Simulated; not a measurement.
# BAs (F-43m): refractive index against wavelength

The refractive index of BAs (F-43m) below the direct gap (3.28 eV on the mesh) is read from one computed spectrum, n = √(Re ε).

It takes space group F-43m (No. 216, cubic). The conventional cell has a = 4.777 Å, b = 4.777 Å, c = 4.777 Å, α = 90.00°, β = 90.00°, γ = 90.00°. As on site c has 4 B at 2.07 Å as nearest neighbours. Around B on site a lie 4 As at 2.07 Å.

Method: PBE, independent particles, k-mesh 8×8×8 with interpolation inside its cells, Gaussian parameter 0.1 eV.

Launch of the response step: `dft run input.yaml --threads 4 --pin off --max-ram 8192MiB --backend cpu --events-out ev --progress --plain --runs-dir out`. The run took 2 s, on 4 threads of Intel(R) Xeon(R) Platinum 8488C (Sapphire Rapids), on a shared host.

```
wavelength (nm)  photon energy E (eV)       n
           1550                 0.800  3.2098
           1310                 0.946  3.2230
           1064                 1.165  3.2474
            850                 1.459  3.2901
            700                 1.771  3.3501
            633                 1.959  3.3951
            532                 2.331       ?
```

In the single-oscillator model n² − 1 = E₀E_d/(E₀² − E²), so 1/(n² − 1) = E₀/E_d − E²/(E₀E_d) is linear in E².

Working, on the rows shown:

| x = E² (eV²) | y = 1/(n² − 1) |
| --- | --- |
| 0.639837 | 0.107494 |
| 0.895757 | 0.106522 |
| 1.35784 | 0.10476 |
| 2.12762 | 0.101784 |
| 3.13716 | 0.097817 |
| 3.83641 | 0.0949965 |

Means: x̄ = 1.9991, ȳ = 0.10223. Σ(x − x̄)(y − ȳ) = -0.03188, Σ(x − x̄)² = 8.164. Slope = -0.03188 / 8.164 = -0.003906; intercept = ȳ − slope · x̄ = 0.11004. Turned back into n, the line misses the rows shown by at most 0.00093.

Task: What does the fit predict for the withheld row, and how well does it do?

Result: At x = 5.4314 the line gives y = 0.088824, that is 3.5012. The run gave 3.5103, so the extrapolation is off by 0.0091, 3 % of the range in the table.

Refitted with all rows, the slope is -0.003986 and the intercept 0.11017. These give E₀ = √(intercept/−slope) = 5.26 eV and E_d = E₀/intercept = 47.7 eV; E₀ is 1.6 times the direct gap. The electronic limit at long wavelengths, without lattice vibrations, is n = √(1 + 1/intercept) = 3.174. Excitons are left out and so are local fields; PBE gaps are as a rule too small. Spin-orbit coupling is left out.

[Logs are printed without paths, hosts, clocks, repeated set-up lines and the standing remarks that a program may print on its own settings, such as how far it seeks lower states.]
